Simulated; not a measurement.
# AlN: convergence and level of theory in optics

How far do the settings move the optical read-outs of AlN? The cell comes from an older database entry, whose edges can differ from later determinations, mostly by under a per cent.

Method: DFT, PBE, plane-wave PAW, default files, scalar-relativistic, independent-particle optical response without local fields.

The database entry behind the starting cell differs from later determinations by our own check (inner coordinate u about 0.002 short), so it need not match the best structure at ambient conditions.

### 1. The structure

Symmetry: P6_3mc, No. 186, hexagonal system. The conventional cell has a = 3.113 Å, b = 3.113 Å, c = 4.981 Å, α = 90.00°, β = 90.00°, γ = 120.00°. Al has 4 N at 1.89 Å nearest. Nearest to N lie 4 Al at 1.89 Å. Farther neighbours and most contacts between anions are not listed.

### 2. Spectrum

The spectrum is a sum over vertical transitions between filled and empty bands at the fixed density, so many empty bands are needed.

Input file input.yaml:

```yaml
crystal:
  lattice:
    - [3.113, 0.0, 0.0]
    - [-1.5565, 2.695937082, 0.0]
    - [0.0, 0.0, 4.981]
  atoms:
    - { symbol: Al, position: [0.6666666667, 0.3333333333, 0.5] }
    - { symbol: Al, position: [0.3333333333, 0.6666666667, 0.0] }
    - { symbol: "N", position: [0.6666666667, 0.3333333333, 0.88] }
    - { symbol: "N", position: [0.3333333333, 0.6666666667, 0.38] }
kpoints:
  mp_grid: { grid: [8, 8, 5] }
scf:
  occupations: { method: fixed }
hamiltonian:
  xc: pbe
  pseudopotentials: { kind: paw }
output:
  optics:
    e_range: [0, 22]
    de: 0.05
    sigma: 0.2
    nscf_kmesh: { grid: [12, 12, 7] }
    bands: { spectra_wanted_up_to: 22 }
```

Launch:

```bash
$ dft run input.yaml --threads 4 --pin off --max-ram 8192MiB --backend cpu --events-out ev --progress --plain --runs-dir out
```

Numbers of over 12 decimals in the logs are rounded to 6 here.

The log of the run:

```text
[...]
Crystal: 4 atoms, lattice volume = 41.803 Å³
Basis set: ecut = 420 eV, 809 PW (Γ)
Bands: 12, of which v1, the nominal top of the filled ones, is band 8 counted from 1 (7 counted from 0)
[...]
Space group: P63mc (ITA 186), of the structure as read, at distance tolerance 3.5e-5 Å
k-points: 30 of 320 (time reversal used)
[...]
preconditioner: auto → none  [insulator: Δε(μ)=4.209 eV  Ē_g=13.125 eV  n_scr=2 (ndim 8)  ℏωp=23.0 eV  f_vac=0.000  ε∞_Penn≈4.1]
[...]
SCF 1 converged in 7 iterations: F = -1848.497750 eV  dr2 = 7.17e-13
[...]
SCF converged after 7 iterations
Free energy (F): -1848.497750 eV
[...]
Fermi energy:    7.119498 eV
[...]
(head of the table of spectra)
# eps_inf(xx yy zz) = 4.590632 4.590632 4.773277
# eps_inf_bands = all
# eps_inf_summed_bands(xx yy zz) = 4.558935 4.558935 4.742107
# eps_inf_completed(xx yy zz) = 4.590632 4.590632 4.773277
# k_sum = mesh_cells
# eps2_relative_error = 0.0006
# eps_inf_relative_error = 0.0038
# f_sum_n_eff(xx yy zz) = 12.616486 12.616486 12.620626 of n_electrons = 16.000000
# f_sum_n_eff_momentum_only(xx yy zz) = 13.349755 13.349755 13.365110
# n_bands = 33
# n_bands_set_by = photon_energy
# valid_up_to_ev = 31.198475
# evaluated_top_ev = 50.700000
# all_electron_strengths = true
# band_completion = completed
# lanczos_steps = 8
# wanted_up_to_ev = 22.000000
# change_inside_cells = 0.0016 (estimated)
```

Wall time 15 s (4 threads of Intel Xeon Platinum 8375C at 2.90GHz (Ice Lake), shared host); peak memory 0.73 GiB; 55 s of CPU time.

Numbers from this step:

| Quantity | Value |
| --- | --- |
| electronic dielectric constant ε∞, mean over x, y and z (by symmetry where fewer were run) | 4.652 |
| absorption onset, first axis (α over 10⁴ cm⁻¹, or the direct gap if that lies higher) | 4.336 eV |
| main peak of Im epsilon, first axis | 7.939 eV |
| least direct gap on the mesh | 4.213 eV |
| bands summed | 33 |
| spectra valid up to | 31.20 eV |
| program's estimate of the k-sum error in Im epsilon | 0.06 % |
| electrons in the f-sum | 12.62 |

The Im ε has structure finer than the step of the table below, so its rows give means over 1 eV, whole bins alone (the curve runs from 0 to 22 eV). Peaks (eV: height): E ∥ x or y 8.0: 9.49, 10.8: 6.81, 11.8: 5.77; E ∥ z 6.8: 9.90, 9.8: 7.10, 11.8: 7.19.

The Im ε by photon energy; means over each step:

```
photon energy (eV)  E ∥ x or y  E ∥ z
                 3           0      0
                 4      0.0455  0.121
                 5       0.768  0.880
                 6        2.31   3.89
                 7        6.68   9.34
                 8        8.51   5.70
                 9        5.45   4.38
                10        4.43   6.14
                11        5.48   4.56
                12        5.50   5.93
                13        4.58   4.10
                14        2.95   2.50
                15        1.80   1.94
                16        1.20   1.20
                17       0.889  0.884
                18       0.480  0.465
                19       0.410  0.421
                20       0.324  0.391
                21       0.294  0.365
```

### 3. Sum at the mesh points, 12×12×7

Without k·p interpolation the sum runs over the mesh points alone, as most programs do it; it is cheaper and noisier.

Changes to input.yaml since step 2:

```diff
@@ -23,2 +23,3 @@
     nscf_kmesh: { grid: [12, 12, 7] }
+    kdotp_interpolation: "off"
     bands: { spectra_wanted_up_to: 22 }
```

The log of the run:

```text
[...]
Crystal: 4 atoms, lattice volume = 41.803 Å³
Basis set: ecut = 420 eV, 809 PW (Γ)
Bands: 12, of which v1, the nominal top of the filled ones, is band 8 counted from 1 (7 counted from 0)
[...]
k-points: 30 of 320 (time reversal used)
[...]
SCF 1 converged in 7 iterations: F = -1848.497750 eV  dr2 = 7.17e-13
[...]
SCF converged after 7 iterations
Free energy (F): -1848.497750 eV
[...]
Fermi energy:    7.119498 eV
[...]
(head of the table of spectra)
# eps_inf(xx yy zz) = 4.590731 4.590731 4.773411
# eps_inf_bands = all
# eps_inf_summed_bands(xx yy zz) = 4.559035 4.559035 4.742241
# eps_inf_completed(xx yy zz) = 4.590731 4.590731 4.773411
# k_sum = mesh_points (output.optics.kdotp_interpolation: off)
# eps_inf_relative_error = 0.0047
# f_sum_n_eff(xx yy zz) = 12.617120 12.617120 12.620274 of n_electrons = 16.000000
# f_sum_n_eff_momentum_only(xx yy zz) = 13.350683 13.350683 13.365466
# n_bands = 33
# n_bands_set_by = photon_energy
# valid_up_to_ev = 31.198475
# evaluated_top_ev = 50.600000
# all_electron_strengths = true
# band_completion = completed
# lanczos_steps = 8
# wanted_up_to_ev = 22.000000
```

Wall time 4.7 s (4 threads); peak memory 0.48 GiB; 16 s of CPU time.

The sum runs over mesh points 0.19 Å⁻¹ apart with no interpolation, so peaks are partly noise of the mesh and static values carry its error.

The Im ε, E ∥ x or y has structure finer than the step of the table below, so its rows give means over 0.5 eV, whole bins alone (the curve runs from 0 to 22 eV). Peaks (eV: height): base run 7.95: 9.49, 10.80: 6.81, 11.80: 5.77; sum at the mesh points, 12×12×7 7.95: 10.3, 8.60: 7.66, 10.80: 6.63, 11.80: 5.89.

The runs together, line E ∥ x or y. The Im ε, E ∥ x or y by photon energy; means over each step:

```
photon energy (eV)  base run  sum at the mesh points, 12×12×7
               3.5         0                                0
               4.0   0.00667                           0.0217
               4.5     0.332                            0.279
               5.0     0.795                            0.916
               5.5      1.05                            0.876
               6.0      2.12                             2.24
               6.5      4.48                             4.47
               7.0      6.72                             6.92
               7.5      8.53                             8.13
               8.0      9.06                             9.19
               8.5      6.52                             6.92
               9.0      5.67                             5.17
               9.5      4.16                             4.29
              10.0      4.51                             4.53
              10.5      5.38                             5.42
              11.0      5.78                             5.73
              11.5      4.90                             4.92
              12.0      5.53                             5.52
              12.5      5.38                             5.40
              13.0      4.66                             4.62
              13.5      3.54                             3.59
              14.0      2.95                             2.99
              14.5      2.42                             2.26
              15.0      1.75                             1.88
              15.5      1.39                             1.38
              16.0      1.19                             1.14
              16.5      1.03                             1.06
              17.0     0.932                            0.936
              17.5     0.623                            0.637
              18.0     0.464                            0.454
              18.5     0.439                            0.429
              19.0     0.411                            0.395
              19.5     0.370                            0.412
              20.0     0.319                            0.310
              20.5     0.305                            0.288
              21.0     0.301                            0.296
              21.5     0.256                            0.256
```

ε∞ stays at 4.65 and the least direct gap stays at 4.21 eV, in 32 % of the base run's time.

### 4. Norm-conserving files

Against step 2, at the same geometry, the potentials and the cutoff change.

Another family of potentials for the same physics.

This step: DFT, PBE, plane waves, norm-conserving files, scalar-relativistic, independent-particle optical response without local fields.

Changes to input.yaml since step 3:

```diff
@@ -16,3 +16,3 @@
   xc: pbe
-  pseudopotentials: { kind: paw }
+  pseudopotentials: { kind: nc }
 output:
@@ -23,3 +23,2 @@
     nscf_kmesh: { grid: [12, 12, 7] }
-    kdotp_interpolation: "off"
     bands: { spectra_wanted_up_to: 22 }
```

The cutoff isn't typed and follows the default for these files.

The log of the run:

```text
[...]
Crystal: 4 atoms, lattice volume = 41.803 Å³
Basis set: ecut = 1240 eV, 4127 PW (Γ)
Bands: 12, of which v1, the nominal top of the filled ones, is band 8 counted from 1 (7 counted from 0)
[...]
k-points: 30 of 320 (time reversal used)
[...]
SCF 1 converged in 7 iterations: F = -929.125551 eV  dr2 = 4.66e-10
[...]
SCF converged after 7 iterations
Free energy (F): -929.125551 eV
[...]
Fermi energy:    7.098573 eV
[...]
(head of the table of spectra)
# eps_inf(xx yy zz) = 4.582640 4.582640 4.763913
# eps_inf_bands = all
# eps_inf_summed_bands(xx yy zz) = 4.553318 4.553318 4.735208
# eps_inf_completed(xx yy zz) = 4.582640 4.582640 4.763913
# k_sum = mesh_cells
# eps2_relative_error = 0.0007
# eps_inf_relative_error = 0.0038
# f_sum_n_eff(xx yy zz) = 12.493549 12.493549 12.506249 of n_electrons = 16.000000
# f_sum_n_eff_momentum_only(xx yy zz) = 14.227455 14.227455 14.248796
# n_bands = 33
# n_bands_set_by = photon_energy
# valid_up_to_ev = 31.233661
# evaluated_top_ev = 50.750000
# band_completion = completed
# lanczos_steps = 14
# wanted_up_to_ev = 22.000000
# change_inside_cells = 0.0015 (estimated)
```

Elapsed: 31 s, on 4 threads; peak memory 1 GiB; 2 min of CPU time.

Read-outs, printed or worked out from the files:

- electronic dielectric constant ε∞, mean over x, y and z (by symmetry where fewer were run): 4.643
- absorption onset, first axis (α over 10⁴ cm⁻¹, or the direct gap if that lies higher): 4.338 eV
- main peak of Im epsilon, first axis: 7.928 eV
- least direct gap on the mesh: 4.214 eV
- spectra valid up to: 31.23 eV
- program's estimate of the k-sum error in Im epsilon: 0.07 %
- electrons in the f-sum: 12.49

The Im ε, E ∥ x or y has structure finer than the step of the table below, so its rows give means over 0.5 eV, whole bins alone (the curve runs from 0 to 22 eV). Peaks (eV: height): base run 7.95: 9.49, 10.80: 6.81, 11.80: 5.77; norm-conserving files 7.95: 9.54, 10.80: 6.78, 11.80: 5.77.

The runs together, line E ∥ x or y. The Im ε, E ∥ x or y by photon energy; means over each step:

```
photon energy (eV)  base run  norm-conserving files
               3.5         0                      0
               4.0   0.00667                0.00648
               4.5     0.332                  0.329
               5.0     0.795                  0.790
               5.5      1.05                   1.04
               6.0      2.12                   2.14
               6.5      4.48                   4.50
               7.0      6.72                   6.74
               7.5      8.53                   8.60
               8.0      9.06                   9.08
               8.5      6.52                   6.48
               9.0      5.67                   5.67
               9.5      4.16                   4.15
              10.0      4.51                   4.52
              10.5      5.38                   5.37
              11.0      5.78                   5.73
              11.5      4.90                   4.90
              12.0      5.53                   5.54
              12.5      5.38                   5.37
              13.0      4.66                   4.61
              13.5      3.54                   3.49
              14.0      2.95                   2.90
              14.5      2.42                   2.40
              15.0      1.75                   1.74
              15.5      1.39                   1.38
              16.0      1.19                   1.17
              16.5      1.03                   1.02
              17.0     0.932                  0.925
              17.5     0.623                  0.624
              18.0     0.464                  0.459
              18.5     0.439                  0.434
              19.0     0.411                  0.407
              19.5     0.370                  0.369
              20.0     0.319                  0.318
              20.5     0.305                  0.302
              21.0     0.301                  0.300
              21.5     0.256                  0.256
```

ε∞ hardly moves (4.652 to 4.643), the least direct gap stays at 4.21 eV, the onset stays at 4.34 eV and the main peak hardly moves (7.939 to 7.928 eV), at 2.1 times the base run's time.

### 5. Cost and result

Times are for 4 threads of Intel Xeon Platinum 8375C at 2.90GHz (Ice Lake), shared host. The series side by side:

```
no.                                                run  electronic dielectric constant ε∞, mean over x, y and z (by symmetry where fewer were run)  least direct gap on the mesh (eV)   time  memory (GiB)
  1                                           spectrum                                                                                       4.652                              4.213   15 s          0.73
  2  sum at the mesh points, 12×12×7 (k not converged)                                                                                       4.652                              4.213  4.7 s          0.48
  3                              norm-conserving files                                                                                       4.643                              4.214   31 s           1.0
```

### 6. What came out

| Quantity | Value |
| --- | --- |
| electronic dielectric constant ε∞, mean over x, y and z (by symmetry where fewer were run) (independent particles) | 4.65 |
| absorption onset, first axis (α over 10⁴ cm⁻¹, or the direct gap if that lies higher) | 4.34 eV |
| main peak of Im epsilon, first axis | 7.94 eV |

What this shows: ε∞ changes by under 1 % in “norm-conserving files” and “sum at the mesh points, 12×12×7”. The absorption coefficient passes 10⁴ cm⁻¹ at 4.34 eV, in the ultraviolet, so the visible is passed. Excitons and phonon-assisted transitions are missing, and so are local fields; PBE gaps are as a rule too small, which pulls the onset down and ε∞ up. In the base run ε includes the program's bounded estimate of what the bands above those summed add.

[Logs are printed without paths, hosts, clocks, repeated set-up lines and the standing remarks that a program may print on its own settings, such as how far it seeks lower states.]

[Hosts, paths, dates, database ids (printed as entryN), source tags and the programs' standing remarks are cut or masked in the printed files.]
